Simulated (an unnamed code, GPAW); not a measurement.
# Accuracy in the optics of ZrS2 (model structure)

Settings are changed, step by step, from a base run on ZrS2 (model structure). The structure is a model built here, which may or may not match a known phase. The cell is first relaxed with the unnamed code.

Calculated with GPAW 26.7.0; DFT, LDA, plane-wave PAW (GPAW data sets), scalar-relativistic, RPA, optical limit.

## Step 1: The starting structure

The cell holds 3 atoms: 1 Zr and 2 S. Its edges and angles: a = 3.536 Å, b = 3.536 Å, c = 29.703 Å, α = 90.0°, β = 90.0°, γ = 120.0°. All Ti replaced by Zr in a single layer of TiS2. Vacuum lies along c. The height across the vacuum is the one that the program set for its solve, not the one typed.

## Step 2: Relaxation

Spectra hang on bond lengths, so the cell is first brought to its minimum.

This step: DFT, LDA, plane-wave PAW, default files, scalar-relativistic, relaxation (unnamed code).

The input, input.yaml:

```yaml
crystal:
  lattice:
    - [3.53649189, 0.0, 0.0]
    - [-1.76824595, 3.06269182, 0.0]
    - [0.0, 0.0, 18.8475]
  atoms:
    - { symbol: Zr, position: [0.0, 0.0, 0.5] }
    - { symbol: S, position: [0.33333333, 0.66666667, 0.42170327] }
    - { symbol: S, position: [0.66666667, 0.33333333, 0.57829673] }
  periodic: [true, true, false]
kpoints:
  mp_grid: { grid: [7, 7, 1] }
scf:
  occupations: { method: fermi_dirac, width: 0.05 }
hamiltonian:
  xc: lda
output:
  forces: true
  stress: true
relax:
  f_tol: 0.02
  max_steps: 50
  cell: {}
```

Started as:

```bash
$ dft run input.yaml --threads 1 --pin off --max-ram 4096MiB --backend cpu --events-out ev --progress --plain --runs-dir out
```

Numbers of over 12 decimals in the logs are rounded to 6 here.

What it wrote:

```text
[...]
F+E_penalty+E_count = -5821.12278108 eV   max|allowed force component| = 7.903e-4 eV/Å   (the final SCF, on the basis selected at the relaxed cell)
  cell:  # Å, volume = 334.8464 Å³
    - [3.607936, 2.9450696369128127e-9, 0]
    - [-1.803968, 3.124564, 0]
    - [0, 0, 29.702790]
  atoms:
    - { symbol: Zr, position: [0, 0, 0.317268] }
    - { symbol: S, position: [0.333333, 0.666667, 0.268808] }
    - { symbol: S, position: [0.666667, 0.333333, 0.365728] }
[key lines of the parts left out:]
SCF converged after 6 iterations
Free energy (F): -5821.122781 eV
Fermi energy:    -6.022088 eV
P = ½ c Tr σ = 0.0002 N/m
```

Run time: 14 s. Hardware: 1 thread of Arm Neoverse V2, shared host; peak memory 0.42 GiB.

With the open boundary the program solves in a cell lengthened to 29.7 Å along the normal; volumes below are of that cell.

The steps of the relaxation:

| step | energy less that of the first step (eV) | largest force component (eV/Å) | volume (Å³) |
| --- | --- | --- | --- |
| 1 | 0.0000 | 0.0300 | 321.72 |
| 2 | -0.0256 | 0.1407 | 336.38 |
| 3 | -0.0243 | 0.1900 | 336.17 |
| 4 | -0.0276 | 0.0062 | 335.40 |
| 5 | -0.0277 | 0.0006 | 334.85 |
| 6* | -0.0281 | 0.0008 | 334.85 |

Relaxation steps marked * repeat the geometry before them on a plane-wave basis chosen anew for their cell, so energy and pressure can jump there. Relaxation step 3 was tried and not accepted.

Forces are held to the 12 operations that the run works with; a distortion that breaks them can't arise in this run.

| cell as run | before | after | change |
| --- | --- | --- | --- |
| a (Å) | 3.536 | 3.608 | +2.0 % |
| b (Å) | 3.536 | 3.608 | +2.0 % |

The atoms that moved most (Å, along periodic axes as changes of fractional coordinates times the final cell, across vacuum about the mean position):

| atom | dx | dy | dz | length |
| --- | --- | --- | --- | --- |
| S3 | 0.000 | 0.000 | -0.036 | 0.036 |
| S2 | 0.000 | 0.000 | 0.036 | 0.036 |

Final coordinates:

```xyz
3
Lattice="3.6079 0.0000 0.0000 -1.8040 3.1246 0.0000 0.0000 0.0000 29.7028" Properties=species:S:1:pos:R:3
Zr    0.0000    0.0000    9.4238
S     0.0000    2.0830    7.9844
S     1.8040    1.0415   10.8631
```

The relaxation ends with a largest force component of 7.9e-4 eV/Å.

## Step 3: Ground state

First the ground state: is it a metal or has it a gap?

This step: DFT, LDA, plane-wave PAW (GPAW data sets), scalar-relativistic, ground state (GPAW 26.7.0).

The cell differs from the one that the last finished run ended in (c 29.703 → 18.848 Å).

The input, gs.py:

```python
from ase import Atoms
from ase.dft.bandgap import bandgap
from gpaw import GPAW, PW, FermiDirac

atoms = Atoms(['Zr', 'S', 'S'],
              cell=[[3.60793619, 0.00000000, 0.00000000],
                    [-1.80396810, 3.12456439, 0.00000000],
                    [0.00000000, 0.00000000, 18.84750000]],
              scaled_positions=[[1.00000000, 0.00000000, 0.50000000],
                                [0.33333333, 0.66666667, 0.42362926],
                                [0.66666667, 0.33333333, 0.57637074]],
              pbc=[True, True, False])
atoms.calc = GPAW(mode=PW(500), xc='LDA', kpts={'size': (7, 7, 1), 'gamma': True},
                  occupations=FermiDirac(0.05), maxiter=150, txt='gs.txt')
print('energy (eV)', atoms.get_potential_energy())
print('Fermi level (eV)', atoms.calc.get_fermi_level())
print('valence electrons', atoms.calc.get_number_of_electrons())
print('gap (eV)', bandgap(atoms.calc, output=None)[0])
print('direct gap (eV)', bandgap(atoms.calc, direct=True, output=None)[0])
atoms.calc.write('gs.gpw')
```

Started as:

```bash
$ OMP_NUM_THREADS=1 python gs.py
```

What it wrote:

```text
__  _  _
 | _ |_)|_||  |
 |__||  | ||/\| - 26.7.0

Versions:
  Python: 3.12.14
  ASE:    3.29.0
  Numpy:  2.5.5
  Scipy:  1.18.1
  Libxc:  7.0.0

Input parameters:
  mode=PW(ecut=500.0),
  kpts=MonkhorstPack(size=(7, 7, 1), gamma=True),
  maxiter=150,
  occupations=Occupations(name='fermi-dirac', width=0.05, fixmagmom=False),
  xc=XC(name='LDA')

Diagonalizing LCAO Hamiltonian
Converting LCAO to pw mode

             S
[...]
|         17 |         2.638 |     0.000 |
|         18 |         3.124 |     0.000 |

Gap: 1.009 eV
Transition (v -> c):
  (s=0, k=0, n=11, [0.00, 0.00, 0.00]) -> (s=0, k=3, n=12, [0.00, 0.43, 0.00])
Direct/indirect transitions are different
Direct gap: 1.560 eV
Transition at: (s=0, k=0, n=11, [0.00, 0.00, 0.00])
vacuum-level: 3.613  # V

--- standard output ---
energy (eV) -22.172831
Fermi level (eV) -2.413593
valence electrons 24.0
gap (eV) 1.009497
direct gap (eV) 1.560059
[key lines of the parts left out:]
Converged in 10 steps
Free energy:     -22.172835
dipole moment: (-6.593430, -11.420155, 0.000006)  # |e|*Ang
```

Read-outs, printed or worked out from the files:

```
energy                 : -22.17 eV
Fermi energy           : -2.414 eV
gap on the k-mesh      : 1.009 eV
direct gap on the mesh : 1.560 eV
electrons              : 24
```

There is a gap, 1.01 eV on this mesh (points off the mesh can give less), so no carriers' term is needed.

## Step 4: Bands for the response

The response needs many more empty bands than the density does.

This step: DFT, LDA, plane-wave PAW (GPAW data sets), scalar-relativistic, bands at fixed density (GPAW 26.7.0).

The input, nscf.py:

```python
from ase.dft.bandgap import bandgap
from gpaw import GPAW, FermiDirac

calc = GPAW('gs.gpw').fixed_density(kpts={'size': (18, 18, 1), 'gamma': True}, nbands=31, convergence={'bands': 25},
                                    occupations=FermiDirac(0.001), txt='nscf.txt')
print('gap (eV)', bandgap(calc, output=None)[0])
print('direct gap (eV)', bandgap(calc, direct=True, output=None)[0])
calc.write('full.gpw', mode='all')
```

Started as:

```bash
$ OMP_NUM_THREADS=1 python nscf.py
```

What it wrote:

```text
Diagonalizing LCAO Hamiltonian
Converting LCAO to pw mode
convergence criteria:
- Maximum integral of absolute [eigenst]ate change: 4e-08 eV^2 / valence electron
maximum number of iterations: 150

SCF iterations
|iter     |      energy | eigst |  dens |
|iter:   1||             | +2.29 |       |
|iter:   2||             | +0.92 |       |
|iter:   3||             | +0.39 |       |
[...]
|iter:  10||             | -6.16 |       |
|iter:  11||             | -6.87 |       |
|iter:  12||             | -7.50c|       |
SCF steps: 12
  __  _  _
 | _ |_)|_||  |
 |__||  | ||/\| - 26.7.0

Versions:
  Python: 3.12.14
  ASE:    3.29.0
  Numpy:  2.5.5
  Scipy:  1.18.1
  Libxc:  7.0.0

Input parameters:
  mode=PW(ecut=500.0),
  convergence={'bands': 25},
  gpts=array([20, 20, 98]),
  kpts=MonkhorstPack(size=(18, 18, 1), gamma=True),
  maxiter=150,
  nbands=31,
  occupations=Occupations(name='fermi-dirac', width=0.001, fixmagmom=False),
  parallel={},
  xc=XC(name='LDA')

--- standard output ---
gap (eV) 0.970818
direct gap (eV) 1.560059
```

This step gave:

* gap on the k-mesh: 0.9708 eV

## Step 5: Dielectric function, RPA

Local fields let the induced charge screen the field inside the cell, which as a rule lowers ε, most along directions where the density is uneven.

This step: DFT, LDA, plane-wave PAW (GPAW data sets), scalar-relativistic, RPA, optical limit (GPAW 26.7.0).

The input, df.py:

```python
from gpaw.response.df import DielectricFunction

df = DielectricFunction('full.gpw', frequencies={'type': 'nonlinear', 'domega0': 0.03, 'omega2': 8},
                        ecut=50,
                        eta=0.15,
                        nbands=25,
                        truncation='2D',
                        txt='df.txt')
for direction in ['x', 'z']:
    df.get_polarizability(xc='RPA', direction=direction, filename=f'df_{direction}.csv')
```

Started as:

```bash
$ OMP_NUM_THREADS=1 python df.py
```

What it wrote:

```text
Using integrator: PointIntegrator
NonLinearFrequencyDescriptor(from 0.000 to 59.990 eV, 488 points)
Nonperiodic BCs:  [False False  True]
Using integrator: PointIntegrator
NonLinearFrequencyDescriptor(from 0.000 to 59.990 eV, 488 points)
Nonperiodic BCs:  [False False  True]

Calculating chi0 body with:
    Ground state adapter containing:
    Number of spins: 1
    Number of kpoints: 324
    Number of irreducible kpoints: 164
    Number of completely occupied states: 12
    Number of partially occupied states: 12

    Linear response parametrization:
    q_c: [0.0, 0.0, 0.0]
[...]
Calculating chi0 optical extensions with:
    Ground state adapter containing:
    Number of spins: 1
    Number of kpoints: 324
    Number of irreducible kpoints: 164
    Number of completely occupied states: 12
    Number of partially occupied states: 12

    Linear response parametrization:
    Number of frequency points: 488
    Planewave cutoff: 50.0
    Number of bands: 25
    Number of planewaves: 165
    Broadening (eta): 0.15
Integrating chi0 head and wings.

Symmetries of q_c:
    Direct symmetries (Uq -> q): 2
    Indirect symmetries (TUq -> q): 0
In total 2 allowed symmetries.

164 groups of equivalent kpoints. 49.382716% reduction.

Integral kind: spectral function wings
```

Read-outs, printed or worked out from the files:

- static polarisability along x: 4.695 Å

Values under the direct gap are tails of Lorentzian lines. The absorbance of the free sheet, E ∥ x by photon energy; read off at these points:

| photon energy (eV) | absorbance of the free sheet, E ∥ x (%) |
| --- | --- |
| 0.000 | 0 |
| 0.250 | 0.00740 |
| 0.500 | 0.0320 |
| 0.750 | 0.0835 |
| 1.000 | 0.189 |
| 1.250 | 0.446 |
| 1.500 | 1.36 |
| 1.750 | 3.40 |
| 2.000 | 7.01 |
| 2.250 | 10.4 |
| 2.356 | 10.8 |
| 2.500 | 10.2 |
| 2.750 | 5.75 |
| 3.000 | 5.20 |
| 3.250 | 4.11 |
| 3.500 | 3.15 |
| 3.750 | 4.14 |
| 4.000 | 5.05 |
| 4.250 | 7.09 |
| 4.500 | 7.01 |
| 4.750 | 7.86 |
| 5.000 | 10.7 |
| 5.250 | 12.3 |
| 5.500 | 12.4 |

The absorbance of the free sheet, E ∥ x has a distinct peak at 2.36 eV. 

## Step 6: Local-field cutoff, 15 eV

Local fields come from the short-wavelength part of the response; the cutoff sets how many plane waves describe it.

The input, df.py:

```python
from gpaw.response.df import DielectricFunction

df = DielectricFunction('full.gpw', frequencies={'type': 'nonlinear', 'domega0': 0.03, 'omega2': 8},
                        ecut=15,
                        eta=0.15,
                        nbands=25,
                        truncation='2D',
                        txt='df.txt')
for direction in ['z']:
    df.get_polarizability(xc='RPA', direction=direction, filename=f'df_{direction}.csv')
```

Started as:

```bash
$ OMP_NUM_THREADS=1 python df.py
```

What it wrote:

```text
Using integrator: PointIntegrator
NonLinearFrequencyDescriptor(from 0.000 to 59.990 eV, 488 points)
Nonperiodic BCs:  [False False  True]
Using integrator: PointIntegrator
NonLinearFrequencyDescriptor(from 0.000 to 59.990 eV, 488 points)
Nonperiodic BCs:  [False False  True]

Calculating chi0 body with:
    Ground state adapter containing:
    Number of spins: 1
    Number of kpoints: 324
    Number of irreducible kpoints: 164
    Number of completely occupied states: 12
    Number of partially occupied states: 12

    Linear response parametrization:
    q_c: [0.0, 0.0, 0.0]
[...]
Calculating chi0 optical extensions with:
    Ground state adapter containing:
    Number of spins: 1
    Number of kpoints: 324
    Number of irreducible kpoints: 164
    Number of completely occupied states: 12
    Number of partially occupied states: 12

    Linear response parametrization:
    Number of frequency points: 488
    Planewave cutoff: 15.0
    Number of bands: 25
    Number of planewaves: 11
    Broadening (eta): 0.15
Integrating chi0 head and wings.

Symmetries of q_c:
    Direct symmetries (Uq -> q): 2
    Indirect symmetries (TUq -> q): 0
In total 2 allowed symmetries.

164 groups of equivalent kpoints. 49.382716% reduction.

Integral kind: spectral function wings
```

The local-field cutoff is low, so local fields may not be converged.

The runs together. Table of Im polarisability per area by photon energy; read off at these points:

| photon energy (eV) | base run (Å) | local-field cutoff, 15 eV (Å) |
| --- | --- | --- |
| 0.00 | 0 | 0 |
| 0.20 | 1.1e-4 | 1.3e-4 |
| 0.40 | 2.2e-4 | 2.6e-4 |
| 0.60 | 3.4e-4 | 4.0e-4 |
| 0.80 | 4.7e-4 | 5.6e-4 |
| 1.00 | 6.1e-4 | 7.4e-4 |
| 1.20 | 7.7e-4 | 9.5e-4 |
| 1.40 | 9.7e-4 | 0.00124 |
| 1.60 | 0.00125 | 0.00168 |
| 1.80 | 0.00175 | 0.00258 |
| 2.00 | 0.00278 | 0.00456 |
| 2.20 | 0.00470 | 0.00789 |
| 2.40 | 0.00765 | 0.0128 |
| 2.60 | 0.00893 | 0.0140 |
| 2.80 | 0.00906 | 0.0132 |
| 3.00 | 0.00896 | 0.0125 |
| 3.20 | 0.00972 | 0.0133 |
| 3.40 | 0.0176 | 0.0245 |
| 3.55 | 0.0252 | 0.0328 |
| 3.60 | 0.0254 | 0.0322 |
| 3.80 | 0.0225 | 0.0269 |
| 4.00 | 0.0181 | 0.0213 |
| 4.20 | 0.0166 | 0.0201 |
| 4.40 | 0.0142 | 0.0165 |
| 4.60 | 0.0120 | 0.0138 |
| 4.80 | 0.0118 | 0.0137 |
| 5.00 | 0.0148 | 0.0164 |
| 5.20 | 0.0181 | 0.0191 |
| 5.40 | 0.0185 | 0.0188 |
| 5.60 | 0.0181 | 0.0183 |

## Step 7: Tetrahedron sum

Tetrahedron integration interpolates energies linearly between mesh points.

The input, df.py:

```python
from gpaw.response.df import DielectricFunction

df = DielectricFunction('full.gpw', frequencies={'type': 'nonlinear', 'domega0': 0.03, 'omega2': 8},
                        ecut=50,
                        eta=0.15,
                        nbands=25,
                        truncation='2D',
                        integrationmode='tetrahedron integration',
                        txt='df.txt')
for direction in ['x']:
    df.get_polarizability(xc='RPA', direction=direction, filename=f'df_{direction}.csv')
```

Started as:

```bash
$ OMP_NUM_THREADS=1 python df.py
```

What it wrote:

```text
Using integrator: TetrahedronIntegrator
NonLinearFrequencyDescriptor(from 0.000 to 59.990 eV, 488 points)
Nonperiodic BCs:  [False False  True]
Using integrator: TetrahedronIntegrator
NonLinearFrequencyDescriptor(from 0.000 to 59.990 eV, 488 points)
Nonperiodic BCs:  [False False  True]

Calculating chi0 body with:
    Ground state adapter containing:
    Number of spins: 1
    Number of kpoints: 324
    Number of irreducible kpoints: 164
    Number of completely occupied states: 12
    Number of partially occupied states: 12

    Linear response parametrization:
[...]
164 groups of equivalent kpoints. 49.382716% reduction.

Calculating chi0 optical extensions with:
    Ground state adapter containing:
    Number of spins: 1
    Number of kpoints: 324
    Number of irreducible kpoints: 164
    Number of completely occupied states: 12
    Number of partially occupied states: 12

    Linear response parametrization:
    Number of frequency points: 488
    Planewave cutoff: 50.0
    Number of bands: 25
    Number of planewaves: 165
    Broadening (eta): 0.15
Integrating chi0 head and wings.

Symmetries of q_c:
    Direct symmetries (Uq -> q): 2
    Indirect symmetries (TUq -> q): 0
In total 2 allowed symmetries.

164 groups of equivalent kpoints. 49.382716% reduction.
```

Numbers from this step:

| Item | Value |
| --- | --- |
| static polarisability along x | 4.596 Å |

The tetrahedron sum gives smoother curves; where it departs from the point sum, at least one of the two isn't converged on this mesh.

The runs together. The absorbance of the free sheet by photon energy; read off at these points:

| photon energy (eV) | base run (%) | tetrahedron sum (%) |
| --- | --- | --- |
| 0.00 | 0 | 0 |
| 0.20 | 0.00470 | 0.00408 |
| 0.40 | 0.0197 | 0.0170 |
| 0.60 | 0.0485 | 0.0412 |
| 0.80 | 0.0989 | 0.0819 |
| 1.00 | 0.189 | 0.150 |
| 1.20 | 0.371 | 0.271 |
| 1.40 | 0.844 | 0.510 |
| 1.60 | 2.03 | 1.10 |
| 1.80 | 3.92 | 2.80 |
| 2.00 | 7.01 | 6.23 |
| 2.20 | 9.81 | 9.76 |
| 2.36 | 10.8 | 11.7 |
| 2.40 | 10.8 | 11.6 |
| 2.60 | 8.46 | 9.06 |
| 2.80 | 5.36 | 7.03 |
| 3.00 | 5.20 | 5.70 |
| 3.20 | 4.51 | 4.66 |
| 3.40 | 3.25 | 4.06 |
| 3.60 | 3.49 | 3.93 |
| 3.80 | 4.26 | 4.39 |
| 4.00 | 5.05 | 5.21 |
| 4.20 | 6.81 | 6.44 |
| 4.40 | 7.00 | 6.99 |
| 4.60 | 7.32 | 7.28 |
| 4.80 | 8.24 | 8.41 |
| 5.00 | 10.7 | 11.3 |
| 5.20 | 12.2 | 12.6 |
| 5.40 | 12.4 | 12.5 |
| 5.60 | 13.4 | 13.7 |

The static polarisability goes from 4.69 to 4.60 Å.

[end of part 1 of 2]

[Machine, clock and banner lines and Python warnings are left out of the logs.]

[Logs are printed without paths, hosts, clocks, repeated set-up lines and the standing remarks that a program may print on its own settings, such as how far it seeks lower states.]

[Hosts, paths, dates, database ids (printed as entryN), source tags and the programs' standing remarks are cut or masked in the printed files.]
